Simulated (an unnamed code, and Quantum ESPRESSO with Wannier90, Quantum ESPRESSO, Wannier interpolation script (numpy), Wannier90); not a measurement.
# Do two codes agree on the Hall response of AgPt?

The same cell of AgPt goes through two programs. Which numbers are robust?

Main program and level: unnamed code, and Quantum ESPRESSO with Wannier90; PBE, plane waves, spinors with spin–orbit coupling; Wannier interpolation.

### 1. The starting structure

Symmetry: P-6m2, No. 187, hexagonal system. Conventional cell: a = 2.783 Å, b = 2.783 Å, c = 4.795 Å, α = 90.00°, β = 90.00°, γ = 120.00°. Nearest to Ag lie 6 Ag at 2.78 Å and 6 Pt at 2.89 Å. Nearest to Pt lie 6 Pt at 2.78 Å and 6 Ag at 2.89 Å. Farther neighbours are not listed.

The cell is taken from the Materials Project. The cell comes from a database of computed structures and need not be a phase that has been made.

### 2. Self-consistent run, the unnamed code

A spin Hall current needs spin–orbit coupling here, so the states are spinors from the start. The run fixes the density and the energy scale for the windows of the Wannier step. A path through the zone is solved too, as a test for the model.

The input, input.yaml:

```yaml
crystal:
  lattice:
    - [2.783046805, 0.0, 0.0]
    - [-1.3915234025, 2.4101892331, 0.0]
    - [0.0, 0.0, 4.79510668]
  atoms:
    - { symbol: Ag, position: [0.0, 0.0, 0.5] }
    - { symbol: Pt, position: [0.66666667, 0.33333333, 0.0] }
kpoints:
  mp_grid: { grid: [9, 9, 5] }
  band_path:
    path:
      - [0.0, 0.0, 0.0]
      - [0.5, 0.0, 0.0]
      - [0.3333333333, 0.3333333333, 0.0]
      - [0.0, 0.0, 0.0]
      - [0.0, 0.0, 0.5]
      - [0.5, 0.0, 0.5]
    npoints: 15
scf:
  occupations: { method: fermi_dirac, width: 0.05 }
  n_extra_bands: 17
  max_iter: 120
  lower_state_search: "off"
hamiltonian:
  xc: pbe
  pseudopotentials: { kind: paw_fr, paw: { folder: soft_1 } }
magnetization:
  noncollinear: true
  spin_orbit: true
output:
  write_bands: true
  eigenvalues: true
checkpoint:
  write: ck
```

Command:

```console
dft run input.yaml --threads 4 --pin off --max-ram 9216MiB --backend cpu --events-out ev --progress --plain --runs-dir out
```

Numbers of over 12 decimals in the logs are rounded to 6 here.

Output:

```text
scf.n_extra_bands = 17 over 37 filled bands (N_el = 37.0): the run solves 54 bands
Engine: dft, aarch64-unknown-linux-gnu
Pseudopotentials: kind: paw_fr
Pseudopotential: Ag, paw, valence charge 19, recommended cutoff 420 eV (normal), soft_1/Ag.paw
Pseudopotential: Pt, paw, valence charge 18, recommended cutoff 420 eV (normal), soft_1/Pt.paw
Functional definition: PBE
  parameter kappa = 0.804
[...]
k-point 0: bands = [... 33 lower, 17.3727, 18.8660, 18.8660, 19.2103, 19.2103, 19.5585, 19.5585, 24.1178, ... 13 higher]
  k-point 1: bands = [... 33 lower, 17.4644, 17.8380, 17.8380, 18.9616, 18.9616, 19.5158, 19.5661, 25.9526, ... 13 higher]
  k-point 2: bands = [... 33 lower, 17.0790, 17.6258, 17.6258, 18.9194, 18.9194, 19.4899, 19.5229, 29.2842, ... 13 higher]
  k-point 35: bands = [... 33 lower, 18.1527, 19.1023, 19.1279, 24.3784, 24.4695, 25.7674, 25.9723, 26.0845, ... 13 higher]
[key lines of the parts left out:]
SCF converged after 9 iterations
Magnetization: |M| = 0.0000 μB,  M = (+0.0000, +0.0000, +0.0000) μB
Free energy (F): -20152.409088 eV
Fermi energy:    19.822768 eV
```

Run time: 9 s. Hardware: 4 threads of Arm Neoverse V1, shared host; peak memory 0.52 GiB.

This step gave:

```
Fermi energy : 19.82 eV
```

The run, held to time reversal, converged; its Fermi energy lies at 19.82 eV on this program's zero.

### 3. Overlaps and projections

Hall sums need up to millions of k-points, far too many to solve directly. Wannier functions carry the Hamiltonian from a coarse mesh to any point. States in the frozen window are kept exactly on the mesh, and the wide outer window gives the s and p orbitals states to project on.

Trial orbitals: Ag 5s, Ag 5p, Ag 4d, Pt 6s, Pt 6p and Pt 5d (36 spinor functions). The windows are counted from the Fermi energy of the run before: outer to 39.0 eV above it, frozen to 3.0 eV.

input.yaml, the sections that differ from step 2:

```yaml
kpoints:
  mp_grid: { grid: [9, 9, 5] }
checkpoint:
  read: ck
output:
  wannier:
    kmesh: [6, 6, 3]
    projections:
      - { species: Ag, l: s, shell: 5 }
      - { species: Ag, l: p, shell: 5 }
      - { species: Ag, l: d, shell: 4 }
      - { species: Pt, l: s, shell: 6 }
      - { species: Pt, l: p, shell: 6 }
      - { species: Pt, l: d, shell: 5 }
    seedname: w
    disentanglement:
      window: [10.91, 58.87]
      frozen_window: [10.91, 22.82]
      conv_tol: 1.0e-07
      mix: 0.5
    minimise: true
    stability_check: false
    conv_tol: 1.0e-05
    max_iter: 1500
    write_tb: true
# crystal, scf, hamiltonian, magnetization: as in step 2
```

Output:

```text
Ag: the file doesn't list 5p, so it is added from the neutral free atom; the dataset's partial waves leave at most 1.5e-3 of an orbital's norm unspanned inside its sphere
Pt: the file doesn't list 6p, so it is added from the neutral free atom; the dataset's partial waves leave at most 1.8e-2 of an orbital's norm unspanned inside its sphere
[...]
Crystal: 2 atoms, lattice volume = 32.164 Å³
[...]
WARN: <dir> 2028 periodic images of 2014 elements of H(R) lie 4.88e-4 to 1.95e-3 Å beyond their element's nearest image, near the 9.77e-4 Å window within which an element is shared among its images; whether they share it moves the interpolated H(k) by 1.9e-2 eV (Frobenius norm, root mean square over the Brillouin zone); at the model's own mesh points H(k) does not change
[key lines of the parts left out:]
SCF converged after 3 iterations
Magnetization: |M| = 0.0000 μB,  M = (+0.0000, +0.0000, +0.0000) μB
Free energy (F): -20152.409088 eV
Fermi energy:    19.822750 eV
```

Elapsed: 44 s, on 4 threads; peak memory 0.9 GiB.

Numbers from this step:

```yaml
gauge_invariant_spread: 27.23 Å²
total_spread: 34.48 Å²
line_searches_of_the_spread: 1440
subspace_iterations: 267
```

### 4. Sums over the zone

The spin Berry curvature peaks sharply where spin–orbit coupling splits states near the Fermi energy, so the sum is repeated on finer meshes, and a temperature smooths the occupation step.

A script picks the subspace from the projections, lowers the spread by a short descent, and takes spin and orbital operators from the orthonormalised projections. Pairs of states closer than 0.02 eV are damped in the spin and orbital sums (the key broadening serves the optics alone). Meshes are rounded to multiples of the Wannier mesh, and the results are averaged over the point group, which imposes its zeros and equalities. The tops of the windows are set anew from the energies on the Wannier mesh. The key l_leaves_out drops the listed p shells from the orbital operator. 

The input, berry.in:

```
seed = w
model = projections
fermi_energy = 19.82277
temperature = 300
threads = 4
electrons = 21
meshes = 30 30 15  72 72 36  102 102 51
reduce_mesh = true
outer_window = 10.91 58.00
frozen_window = 10.91 22.82
subspace_iterations = 15
spread_steps = 150
start = atomic
l_leaves_out = 2 5  # p shells of the metals
broadening = 0.1
plane = -0.0 -0.5 -0.5  0 1 0  0 0 1
plane_points = 61
node_window = 0.2
node_mesh = 14
bands_file = bands.tsv
path = 0 0 0  0.5 0 0  0.33333333 0.33333333 0  0 0 0  0 0 0.5  0.5 0 0.5
check_window = 1.5
```

Command:

```console
python berry.py berry.in
```

Output:

```text
Wannier interpolation of Berry-phase quantities

 bands 86, functions 36, k-points 108 (6 6 3), neighbours 8
 states in the outer window: 62 to 69; frozen: 20 to 24
 subspace: Omega_I = 27.8891 A^2 after 15 iterations; least singular value of the projections 7.53e-02; spread descent 150 steps; share on the trial orbitals 0.9908
 total spread 36.1073 A^2
   n      centre (A)                     spread (A^2)
   1   -0.3434   -0.4757    2.6917     1.1053
   2   -0.2496   -0.4430    2.8060     1.0930
   3   -0.0712   -0.3576    1.9181     1.0462
   4   -0.1619   -0.3991    1.9481     1.0648
   5    0.6117   -0.2999    2.5625     1.1563
   6    0.6316   -0.2808    2.4717     1.1864
[...]
sums are averaged over 24 operations of the point group (12 with time reversal)
 Fermi level of the model for 21 electrons at 300 K: 19.8439 eV (+21 meV from the typed one)

 bands on the path within 1.5 eV of the Fermi level: miss against the run's own, r.m.s. 8.7 meV, largest 42 meV (684 levels)
 model ready after 38 s

 anomalous Hall conductivity at the Fermi level (S/cm)
   mesh            T = 0: yz          zx          xy    |  T: yz          zx          xy       seconds   points summed
   30   30   15          0.0         0.0         0.0  |         0.0         0.0         0.0      10.5     13500
   72   72   36          0.0         0.0         0.0  |         0.0         0.0         0.0      11.2     14364
  102  102   51          0.0         0.0         0.0  |         0.0         0.0         0.0      24.3     32076
 mesh 30 30 15: spin Hall z:xy x:yz y:zx     993.7    1101.7    1104.8; orbital    1679.6    -248.7     542.7; Nernst   0.000   0.000   0.000
 mesh 72 72 36: spin Hall z:xy x:yz y:zx    1095.8     937.5    1091.9; orbital    1705.4    -284.3     531.8; Nernst   0.000   0.000   0.000
 mesh 102 102 51: spin Hall z:xy x:yz y:zx    1021.7     984.2    1102.8; orbital    1690.5    -280.3     534.6; Nernst   0.000   0.000   0.000
 largest part removed by the averaging on the shifted mesh 30 30 15 (noise of model and mesh): ahc 27, shc 70, ohc 84

 at the Fermi level, T = 300 K: states below 21.000, density of states 0.909 /eV a cell
[...]
plasma energies xx yy zz (eV):    6.939    6.939    4.688
[...]
spin Hall conductivity ((hbar/e) S/cm); rows current, columns field
   x         0.0        0.0        0.0
             0.0        0.0      984.2
             0.0    -1102.8        0.0
   y         0.0        0.0     -984.2
             0.0        0.0        0.0
          1102.8        0.0        0.0
   z         0.0     1021.7        0.0
         -1021.7        0.0        0.0
             0.0        0.0        0.0
 orbital (atom-centred) Hall conductivity ((hbar/e) S/cm); rows current, columns field
   x         0.0        0.0        0.0
             0.0        0.0     -280.3
             0.0     -534.6        0.0
   y         0.0        0.0      280.3
             0.0        0.0        0.0
           534.6        0.0        0.0
   z         0.0     1690.5        0.0
         -1690.5        0.0        0.0
             0.0        0.0        0.0
[...]
curvature map on 61 x 61 points: largest |Omega| x y z (A^2)       42.6       60.0       53.1

 touching points of neighbouring bands within 0.2 eV: 2 found (2 s; the search isn't exhaustive)
    k (fractional)              lower band  E-EF (eV)  Chern number
   0.0095   0.3219   0.4985       23      -0.041 line or unresolved
  -0.3278  -0.0173  -0.4941       23       0.027 line or unresolved

 done after 94 s
```

The job ended after 94 s (4 threads; peak memory 0.53 GiB; 4.1 min of CPU time).

Counting electrons on the dense mesh moves the Fermi energy by +21 meV from the typed one; the mesh and smearing of the self-consistent run and the miss of the model all enter. All sums of the script use the moved value.

The model follows the run's bands within 1.5 eV of the Fermi energy to 8.7 meV r.m.s. and 42 meV at worst, inside the 50 and 400 meV that were set as limits.

On the meshes from coarse to fine the spin Hall component z:xy at 300 K reads 994, 1096 and 1022 (hbar/e) S/cm. The last step changes it by about 7 %.

T = 300 K, mesh [102, 102, 51]. Spin Hall conductivity against shift of the Fermi energy, zero at the neutral filling; values in (hbar/e) S/cm:

```
shift of the Fermi energy (eV)   z:xy  x:yz  y:zx
                         -1.50   -231  -378   290
                         -1.35    216  79.4   430
                         -1.20    778   945   277
                         -1.05    540  1312  -5.2
                         -0.95   -136   245   201
                         -0.80  -46.9   618   661
                         -0.65    783  1015   636
                         -0.50   1107   973   599
                         -0.35   1262  1141   766
                         -0.20   1242  1084   966
                         -0.05   1104   986  1077
                          0.00   1022   984  1103
                          0.05   1017   951  1107
                          0.20    962   890  1090
                          0.35    968   836  1018
                          0.50   1080   746   881
                          0.65    755   627   676
                          0.80    375   516   588
                          0.95    116   430   559
                          1.05   14.8   370   538
                          1.20  -68.2   261   521
                          1.35    -99   176   464
                          1.50   -120   118   402
```

### 5. SCF on spinors, Quantum ESPRESSO

The second program starts from the same cell.

The input, scf.in:

```
&control
  calculation = 'scf', prefix = 'w', outdir = './tmp', pseudo_dir = './pseudo'
/
&system
  ibrav = 0, nat = 2, ntyp = 2
  ecutwfc = 71
  occupations = 'smearing', smearing = 'fd', degauss = 0.003675
  nbnd = 55
  noncolin = .true., lspinorb = .true.
/
&electrons
  conv_thr = 1e-09, mixing_beta = 0.4, mixing_mode = 'plain', electron_maxstep = 100
/
CELL_PARAMETERS angstrom
 2.78304681 0.00000000 0.00000000
 -1.39152340 2.41018923 0.00000000
 0.00000000 0.00000000 4.79510668
ATOMIC_SPECIES
 Ag 1.0 Ag.upf
 Pt 1.0 Pt.upf
ATOMIC_POSITIONS crystal
 Ag 0.00000000 0.00000000 0.50000000
 Pt 0.66666667 0.33333333 0.00000000
K_POINTS automatic
 9 9 5 0 0 0
```

Command:

```console
OMP_NUM_THREADS=1 mpirun -n 4 pw.x -nk 4 -in scf.in > scf.out
```

Output:

```text
[excerpt: banner, timings and solver notes left out]
Program PWSCF v.7.5 starts
     bravais-lattice index     =            0
     lattice parameter (alat)  =       5.2592  a.u.
     unit-cell volume          =     217.0534 (a.u.)^3
     number of atoms/cell      =            2
     number of atomic types    =            2
     number of electrons       =        37.00
     number of Kohn-Sham states=           55
[...]
Called by electrons:
     Called by c_bands:
     Called by *egterg:
     Called by h_psi:
     General routines
     Parallel routines
=------------------------------------------------------------------------------=
   JOB DONE.
=------------------------------------------------------------------------------=
=------------------------------------------------------------------------------=
   JOB DONE.
=------------------------------------------------------------------------------=
[key lines of the parts left out:]
!    total energy              =    -571.63988659 Ry
the Fermi energy is    20.0128 ev
convergence has been achieved in  11 iterations
```

This step gave:

| Property | Result |
| --- | --- |
| Fermi energy | 20.01 eV |

The run, held to time reversal, converged; its Fermi energy lies at 20.01 eV on this program's zero.

### 6. States on the Wannier mesh

This interface needs every point of a uniform mesh, without symmetry, and many empty states for the outer window.

The input, nscf.in:

```
&control
  calculation = 'nscf', prefix = 'w', outdir = './tmp', pseudo_dir = './pseudo', verbosity = 'low'
/
&system
  ibrav = 0, nat = 2, ntyp = 2
  ecutwfc = 71
  occupations = 'smearing', smearing = 'fd', degauss = 0.003675
  nbnd = 90
  noncolin = .true., lspinorb = .true.
  nosym = .true., noinv = .true.
/
&electrons
  conv_thr = 1e-09, mixing_beta = 0.4, mixing_mode = 'plain', electron_maxstep = 100, diago_full_acc = .true.
/
CELL_PARAMETERS angstrom
 2.78304681 0.00000000 0.00000000
 -1.39152340 2.41018923 0.00000000
 0.00000000 0.00000000 4.79510668
ATOMIC_SPECIES
 Ag 1.0 Ag.upf
 Pt 1.0 Pt.upf
ATOMIC_POSITIONS crystal
 Ag 0.00000000 0.00000000 0.50000000
 Pt 0.66666667 0.33333333 0.00000000
K_POINTS crystal
108
 0.0000000000 0.0000000000 0.0000000000 0.00925926
 0.0000000000 0.0000000000 0.3333333333 0.00925926
 0.0000000000 0.0000000000 0.6666666667 0.00925926
 ... (the rest of the uniform mesh)
```

Command:

```console
OMP_NUM_THREADS=1 mpirun -n 4 pw.x -nk 4 -in nscf.in > nscf.out
```

Output:

```text
[excerpt: banner, timings and solver notes left out]
[banner, memory and clock lines left out]
     bravais-lattice index     =            0
     lattice parameter (alat)  =       5.2592  a.u.
     unit-cell volume          =     217.0534 (a.u.)^3
     number of atoms/cell      =            2
     number of atomic types    =            2
     number of electrons       =        37.00
     number of Kohn-Sham states=           90
     kinetic-energy cutoff     =      71.0000  Ry
     charge density cutoff     =     284.0000  Ry
[...]
Dense  grid:    17563 G-vectors     FFT dimensions: (  30,  30,  50)
     The potential is recalculated from file :
     ./tmp/w.save/charge-density
     Starting wfcs are   40 randomized atomic wfcs +   50 random wfcs
     Band Structure Calculation
     End of band structure calculation
     Number of k-points >= 100: set verbosity='high' to print the bands.
     the Fermi energy is    19.9354 ev
     (compare with:    20.0128 eV, computed in scf)
     XML data file, pseudopotentials, collected wavefunctions
```

### 7. The interface to Wannier90

Overlaps between neighbouring points give spreads and the position operator; the spin matrices serve the spin current.

The input, pw2wan.in:

```
&inputpp
  outdir = './tmp', prefix = 'w', seedname = 'w'
  write_mmn = .true., write_amn = .true., write_spn = .true., spn_formatted = .true.
/
```

Command:

```console
OMP_NUM_THREADS=1 mpirun -n 4 pw2wannier90.x -in pw2wan.in > pw2wannier90.out
```

Output:

```text
[excerpt: banner, timings and solver notes left out]
[banner, memory and clock lines left out]
     Reading nscf_save data
     ./tmp/w.save/
     IMPORTANT: XC functional enforced from input :
     Exchange-correlation= PBE
                           (   1   4   3   4   0   0   0)
     Any further DFT definition will be discarded
     Please, verify this is what you really want
     Reading collected, re-writing distributed wavefunctions
      Spin CASE ( non-collinear )
  Wannier mode is: standalone
  -----------------
  *** Reading nnkp
  -----------------
[...]
0.000000    0.000000    0.861485  1  1  1    1.000000
[... cut ...]
  *** Compute  A projections
  Number of local k points =      108
  AMN calculated
  ---------------
  *** Compute  M
  ---------------
  Number of local k points =      108
  MMN calculated
  ------------------
  *** Compute  Spin
  ------------------
  Number of local k points =      108
  SPIN calculated
  *** Orbital terms are not computed
  *** SHC terms are not computed
  ----------------
  *** Write bands
  ----------------
  *** Plot info is not printed
  *** Parity info is not printed
  ------------
  *** Stop pp
  ------------
     Internal routines:
     Internal routines:
```

### 8. Wannier90

The subspace is chosen for smoothness across the zone with the frozen states kept; with no localisation steps the functions are the projections of the trial orbitals on that subspace.

The input, w.win:

```
num_wann = 36
num_bands = 74
exclude_bands = 1-16
dis_win_max = 60.57
dis_froz_max = 23.01
dis_num_iter = 100
dis_conv_tol = 1e-7
dis_mix_ratio = 0.8
num_iter = 0
conv_tol = 1e-6
conv_window = 4
num_print_cycles = 50
guiding_centres = true
spinors = true
spn_formatted = true
write_u_matrices = true
begin projections
f=0.000000,0.000000,0.500000:s;p;d
f=0.666667,0.333333,0.000000:s;p;d
end projections
begin unit_cell_cart
ang
 2.78304681 0.00000000 0.00000000
 -1.39152340 2.41018923 0.00000000
 0.00000000 0.00000000 4.79510668
end unit_cell_cart
begin atoms_frac
Ag 0.00000000 0.00000000 0.50000000
Pt 0.66666667 0.33333333 0.00000000
end atoms_frac
mp_grid = 6 6 3
begin kpoints
 0.0000000000 0.0000000000 0.0000000000
 0.0000000000 0.0000000000 0.3333333333
 0.0000000000 0.0000000000 0.6666666667
 ... (the rest of the uniform mesh)
end kpoints
```

Command:

```console
OMP_NUM_THREADS=1 mpirun -n 4 wannier90.x w > wannier90.out
```

Output:

```text
[excerpt: banners, tables of k-points and intermediate centres left out]
                                    SYSTEM
                                    ------
                              Lattice Vectors (Ang)
                    a_1     2.783047   0.000000   0.000000
                    a_2    -1.391523   2.410189   0.000000
                    a_3     0.000000   0.000000   4.795107
                   Unit Cell Volume:      32.16399  (Ang^3)
                        Reciprocal-Space Vectors (Ang^-1)
                    b_1     2.257664   1.303463  -0.000000
[...]
 All done: wannier90 exiting
```

Wannier90's subspace iteration was stopped at its cap, which is common practice; the check of the interpolation is the first test of the model.

Read from the output:

```
gauge-invariant spread : 26.89 Å²
diagonal spread        : 0.02885 Å²
off-diagonal spread    : 19.85 Å²
total spread           : 46.77 Å²
```

Interpolated by postw90 (geninterp) along a path through the zone, the model misses the run's bands near the Fermi energy by 16 meV r.m.s. (108 meV at most).

[end of part 1 of 2]

[Logs and program files are shortened in this print: banners, set-up blocks, solver, clock and traceback lines can be left out without a mark of their own.]

[Logs are printed without paths, hosts, clocks, repeated set-up lines and the standing remarks that a program may print on its own settings, such as how far it seeks lower states.]

[Hosts, paths, dates, database ids (printed as entryN), source tags and the programs' standing remarks are cut or masked in the printed files.]

[Where a cell is said to come from a database of computed structures, the database is the Materials Project.]

[Lattice constants of own cells that a recipe calls measured were typed without a cited source.]
